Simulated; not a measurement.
# The substitutional impurity Bi_Al in AlN (P6_3mc) at charge 0, part 2 of 2

Wanted: the geometry of Bi_Al at charge 0 in AlN (P6_3mc), and the states that it brings. We take a cell of 72 host atoms with 1 Al taken out and 1 Bi put in.

Plane-wave PAW DFT, r2SCAN; relaxation and single points of a defect supercell.

So far: The starting structure; Relaxation, r2SCAN.

## (3) Single point

Level of this step: plane-wave PAW DFT, r2SCAN; single point of a neutral defect supercell on the structure relaxed with r2SCAN; PAW set soft_1.

Defect states can disperse in a cell of this size, so the energy is taken again at a 2×2×2 shifted mesh, on the relaxed structure. This run also reports how far each state near the gap is spread.

The sampling is now a 2×2×2 shifted mesh.

The input, q0.point/input.yaml:

```yaml
crystal:
  checkpoint: "../q0.relax.run"
  host: checkpoint
basis:
  ecutwfc: 500
  xc_grid: 2
hamiltonian:
  xc: r2scan
  pseudopotentials: { kind: paw, paw: { folder: soft_1 } }
kpoints:
  mp_grid: { grid: [2, 2, 2], shift: [0.5, 0.5, 0.5] }
scf:
  occupations: { method: fermi_dirac, width: 0.01 }
  max_iter: 100
output:
  forces: true
  eigenvalues: true
  charged_corrections:
    epsilon: [4.49, 4.49, 4.72]
    static_epsilon: [8.15, 8.15, 9.65]
    defect_position: [0.444444, 0.555556, 0.499602]
  eigenstates: { localisation: true }
  populations: true
  band_densities: [{ bands: [v1, v1] }, { bands: [c1, c1] }]
  write_density: true
  write_potential: true
  volumetric_format: npy
checkpoint:
  read: "../q0.relax.run"
  write: "../q0.point.run"
  compress: false
  write_wavefunctions: false
  write_every: 100000
```

On the command line:

```console
> dft run input.yaml --threads 4 --pin off --max-ram 7536MiB --backend cpu --events-out ev --progress --plain --runs-dir out
```

Numbers of over 12 decimals in the logs are rounded to 6 here.

Log:

```text
[...]
crystal.checkpoint: the structure is that of <dir>, a `relax` run, at its step 11: its result, under r2scan at a charge of 0 e; 72 atoms read, 0 with a starting moment; crystal.structure_sha256 for this input is
[...]
Crystal: 72 atoms, lattice volume = 748.907 Å³
Basis set: ecut = 500 eV, 18913 PW (Γ), exchange–correlation on 144×144×150 points (8 copies of the dense FFT grid, shifted against one another)
Bands: 222, of which v1, the nominal top of the filled ones, is band 150 counted from 1 (149 counted from 0)
Symmetry: 1 space group operations
[...]
k-points: 4 of 8 (time reversal used)
[...]
Stability of the state it starts from, as read at its close in the unpolarized treatment: not read negative (Ritz values of 1 − χ₀K, real part plus size of imaginary part, from 0.98 to 1.7, by its mixing steps under no symmetry)
[...]
SCF iter   7: F=-45290.514936 eV  HF=-45290.514936 eV  |F-HF|=8.22e-9  |Δ(HF+E_count)|=   1.10e-8  Δρ=1.71e-6  dr2=1.83e-8  dr2_τ=3.17e-9  ethr=3.33e-11  ⟨swp⟩=12.0  Hψ=5383  notcnv=0
SCF 1 converged in 7 iterations: F = -45290.514936 eV  dr2 = 1.83e-8
[...]
SCF converged after 7 iterations
Free energy (F): -45290.514936 eV
[...]
Internal energy: -45290.514936 eV  (E = F + TS)
E sigma→0 (E₀):  -45290.514936 eV
Fermi energy:    10.621369 eV
[...]
--- Forces (eV/Å), atoms counted from 1 ---
  atom   1  Al     0.01834749    -0.02039660    -0.02436964
  atom   2  Al    -0.06083900     0.02768230    -0.04423482
  [... 8 atoms left out ...]
  atom  11  N      0.04668768    -0.00998343     0.03495016
  [... 14 atoms left out ...]
  atom  26  Al    -0.01315717     0.00669566    -0.02932530
  [... 7 atoms left out ...]
  atom  34  Bi    -0.03115688     0.02211679    -0.01774592
  atom  35  N      0.05057695    -0.03458710     0.03993857
  atom  36  N     -0.05095271     0.02746484     0.01397760
  [... 3 atoms left out ...]
  atom  40  N     -0.02962655     0.02041413     0.04449253
  [... 1 atom left out ...]
  atom  42  Al    -0.01279958     0.00784919    -0.02631716
  atom  43  N      0.02786131    -0.03043236     0.03810351
  [... 14 atoms left out ...]
  atom  58  Al    -0.01337389     0.01008717    -0.02790919
  [... 7 atoms left out ...]
  atom  66  Al    -0.05449861     0.03752459    -0.04505297
  [... 6 atoms left out ...]
  max |Σ_I F_I| component: 1.73e-2 eV/Å
--- Band table (eV) ---
[...]
[... further k-points left out ...]
--- Löwdin populations: 72 sites ---
  site symbol       q [e]
     0     Al      1.8597
     1     Al      1.8824
  [... 8 atoms left out ...]
    10      N      6.0304
  [... 14 atoms left out ...]
    25     Al      1.8818
  [... 7 atoms left out ...]
    33     Bi     13.6563
    34      N      6.0299
    35      N      6.0618
  [... 3 atoms left out ...]
    39      N      6.0834
  [... 1 atom left out ...]
    41     Al      1.8823
    42      N      6.0302
  [... 14 atoms left out ...]
    57     Al      1.8817
  [... 7 atoms left out ...]
    65     Al      1.8824
  [... 6 atoms left out ...]
  spilling = 0.008330 (of n_electrons = 300.000000)
--- Band densities, each state counted as filled ---
  window                                       electrons  max residual (eV)  cut levels
  bands: [v1, v1]                               2.000000             2.6e-9           0
  bands: [c1, c1]                               2.000000             1.9e-4           0
```

Elapsed: 63 s, on 4 threads of Arm Neoverse V2, shared host; peak memory 4.1 GiB.

Under r2SCAN at a 2×2×2 shifted mesh the largest force component on this structure is 0.06 eV/Å.

States next to the filling edge at the first k-point, on the run's own zero (eigenstates.tsv). The participation number counts the atoms that a state is spread over, of 72; bands count from 0.

```csv
spin,band,energy (eV),occupation,participation,largest share on,share
both,144,6.872,2.00,17.5,N36,0.18
both,145,6.930,2.00,37.8,N12,0.05
both,146,6.978,2.00,35.8,N47,0.07
both,147,6.997,2.00,38.7,N15,0.05
both,148,7.157,2.00,31.7,N15,0.07
both,149,9.236,2.00,7.5,N40,0.24
both,150,12.023,0.00,10.2,Bi34,0.26
both,151,12.162,0.00,9.3,Bi34,0.28
both,152,12.857,0.00,9.6,Bi34,0.28
both,153,13.339,0.00,64.5,Al61,0.03
both,154,13.423,0.00,59.8,Al45,0.03
```

Under r2SCAN at the first k-point of a 2×2×2 shifted mesh, the highest filled state is spread over 7 of 72 atoms, and the lowest empty one, 2.79 eV above it, is spread over 10 of 72 atoms.

Valence electrons by atom (Löwdin), nearest atoms first, with the excess over far atoms of the same element, which can also hold differences between inequivalent host sites (the log counts sites from 0):

```csv
atom,distance from the centre (Å),electrons,excess
Bi34,0.10,13.656,-
N35,2.15,6.030,-0.045
N43,2.16,6.030,-0.045
N11,2.17,6.030,-0.044
N40,2.55,6.083,0.009
N36,3.13,6.062,-0.013
Al58,3.14,1.882,0.021
Al66,3.14,1.882,0.022
```

Smooth density of the highest filled band in the ac plane at fractional y = 0.556, through the centre, with atoms of Al and N and Bi within 0.45 Å of it.

Ten steps, logarithmic in the rise over the least value, from '_' (-0.34 × 1e-1 Å⁻³) to '@' (6.77 × 1e-1 Å⁻³), each cell a mean:
```
----------------------------------------------------
--------------------========------------------------
------------------==++++++====----------------------
----------------====**####++==----------------------
------------------==**@@%%**==----------------------
------------------==++%%##++------------------------
----------------==++##@@@@**==----------------------
------------------==**####++==----------------------
------------------==========------------------------
--------------====++++++++++====--------------------
--------------====++++--==**++==--------------------
----------------==++==__::++++==--------------------
------------====--====++++====--====----------------
------------======--==++====--======----------------
--------------====----====----====------------------
----------------------------------------------------
----------------------------------------------------
----------------------------------------------------
----====--------------====------------====----------
------==--------------==----------------==----------
----------------------------------------------------
----------------------------------------------------
----------------------------------------------------
----------------------------------------------------
```
Columns run along a (9.3 Å), rows up along c (10.0 Å). Atoms in or near the plane, at fractional coordinates: Al at (0.11, 0.50), N at (0.11, 0.19), Al at (0.11, 0.00), N at (0.11, 0.69), Bi at (0.44, 0.51), N at (0.44, 0.19), Al at (0.44, 0.98), N at (0.44, 0.76), Al at (0.78, 0.50), N at (0.78, 0.19), Al at (0.78, 0.00), N at (0.78, 0.69).

Smooth density of the lowest empty band in the ac plane at fractional y = 0.556, through the centre, with atoms of Al and N and Bi within 0.45 Å of it.

Values in Å⁻³, 13 rows by 16 columns, each cell a mean:
```
0.000 0.000 0.000 0.000 0.000 0.000 0.000 0.000 0.000 0.000 0.000 0.000 0.000 0.000 0.000 0.000
0.001 0.000 0.000 0.000 0.001 0.002 0.002 0.000 0.001 0.001 0.000 0.000 0.000 0.001 0.000 0.000
0.003 0.001 0.000 0.001 0.002 0.006 0.015 0.011 0.010 0.003 0.002 0.001 0.000 0.003 0.004 0.004
0.004 0.004 0.007 0.002 0.002 0.002 0.007 0.012 0.006 0.002 0.001 0.005 0.006 0.005 0.005 0.004
0.001 0.006 0.011 0.003 0.014 0.020 0.008 0.003 0.018 0.023 0.010 0.004 0.015 0.002 0.001 0.001
0.001 0.001 0.002 0.011 0.033 0.048 0.022 0.025 0.039 0.052 0.024 0.006 0.001 0.001 0.000 0.000
0.001 0.000 0.001 0.005 0.017 0.036 0.043 0.053 0.030 0.027 0.010 0.003 0.000 0.000 0.000 0.000
0.000 0.002 0.004 0.002 0.002 0.008 0.010 0.001 0.005 0.004 0.002 0.003 0.003 0.001 0.000 0.000
0.000 0.001 0.002 0.002 0.000 0.001 0.001 0.000 0.000 0.001 0.001 0.002 0.002 0.000 0.000 0.000
0.000 0.002 0.002 0.000 0.000 0.000 0.000 0.000 0.000 0.000 0.000 0.001 0.003 0.001 0.000 0.000
0.000 0.003 0.003 0.000 0.000 0.000 0.000 0.001 0.000 0.000 0.000 0.001 0.005 0.001 0.000 0.000
0.001 0.001 0.000 0.000 0.000 0.000 0.000 0.000 0.000 0.000 0.000 0.000 0.001 0.001 0.001 0.000
0.001 0.000 0.000 0.000 0.000 0.000 0.000 0.000 0.000 0.000 0.000 0.000 0.000 0.000 0.000 0.000
```
Columns run along a (9.3 Å), rows up along c (10.0 Å). Atoms in or near the plane, at fractional coordinates: Al at (0.11, 0.50), N at (0.11, 0.19), Al at (0.11, 0.00), N at (0.11, 0.69), Bi at (0.44, 0.51), N at (0.44, 0.19), Al at (0.44, 0.98), N at (0.44, 0.76), Al at (0.78, 0.50), N at (0.78, 0.19), Al at (0.78, 0.00), N at (0.78, 0.69).

Electrostatic potential energy in the ac plane at fractional y = 0.556, through the centre, with atoms of Al and N and Bi within 0.45 Å of it. With pseudopotentials it is smooth inside the atoms' cores, unlike the true potential.

Ten even steps from '0' (-40 eV) to '9' (11 eV), each cell a mean:
```
77897799978997799877986899
97667899986777899986668999
99889999998788999999899999
99999999999899999999999999
99999988896347988899999888
89778977883005877898789877
86214888895227988873038878
95003899999889999971027999
98547999999889999996469999
98778999975346899998789999
86776899840002699976767899
77997799730000589868996899
77997799840001699878986899
97667899974235899986668999
99889999998888999999889999
99999999999999999999999999
99999998999999988999999888
89779987899889977898789877
86115887885126877883127878
95004998983005988972017999
98447999997348999996459999
98778999999889999998779999
86776899987667999977877899
77997799977986899868996899
```
Columns run along a (9.3 Å; values clipped at the 3rd and 97th percentile), rows up along c (10.0 Å). Atoms in or near the plane, at fractional coordinates: Al at (0.11, 0.50), N at (0.11, 0.19), Al at (0.11, 0.00), N at (0.11, 0.69), Bi at (0.44, 0.51), N at (0.44, 0.19), Al at (0.44, 0.98), N at (0.44, 0.76), Al at (0.78, 0.50), N at (0.78, 0.19), Al at (0.78, 0.00), N at (0.78, 0.69).

From the caveats of place-levels on the r2SCAN run of this state at a 2×2×2 shifted mesh, each cut to its opening words:

- charge 0: its displacements don't fall off away from the defect: farther atoms stand 0.032 Å off the host's places

## (4) Results

```
charge                                                                 : 0
total moment                                                           : none, the run has no spin polarisation
energy gained in the first finished relaxation of this state as set up : 9.41 eV, from the randomly displaced start
largest displacement from the ideal sites                              : 0.65 Å
neighbours of Bi34                                                     : N 2.19, N 2.20, N 2.20, N 2.45, Al 3.13, Al 3.13, Al 3.13, Al 3.14, Al 3.14, Al 3.15, Al 3.15, Al 3.15, Al 3.15 Å
move of Bi34 off its site                                              : 0.10 Å
highest filled state at the first k-point                              : spread over 7 of 72 atoms
lowest empty state at the first k-point                                : 2.79 eV above it, spread over 10 of 72 atoms
```

At charge 0 the cell relaxes by 9.41 eV from its start (a figure that depends in part on that start) in its first finished relaxation; after the last one (r2SCAN) atoms stand up to 0.65 Å from the ideal sites; at the first k-point the highest filled state is spread over 7 of 72 atoms and the lowest empty one lies 2.79 eV above it. place-levels (r2SCAN) holds charge 0 at 0 μB, and puts (+1/0) at 2.07 eV and (0/−1) at 4.31 eV above the valence top, with a gap of 4.88 eV. The energy fell by 9.409 eV from the randomly displaced start; against the sites as typed, N40 ends farthest off, by 0.65 Å, once the mean shift is taken out. Keep in mind: r2SCAN makes the gap too small and tends to spread out bound carriers; spin–orbit coupling, which can matter with heavy atoms, is left out.

[Logs are printed without paths, hosts, clocks, repeated set-up lines and the standing remarks that a program may print on its own settings, such as how far it seeks lower states.]

[Hosts, paths, dates, database ids (printed as entryN), source tags and the programs' standing remarks are cut or masked in the printed files.]

[A defect's name tells the site on which it was built; relaxed atoms can leave that site.]

[For some hosts the program warned that the k-mesh of the response run may be too coarse for force constants and the static dielectric constant; such warnings are not shown here.]
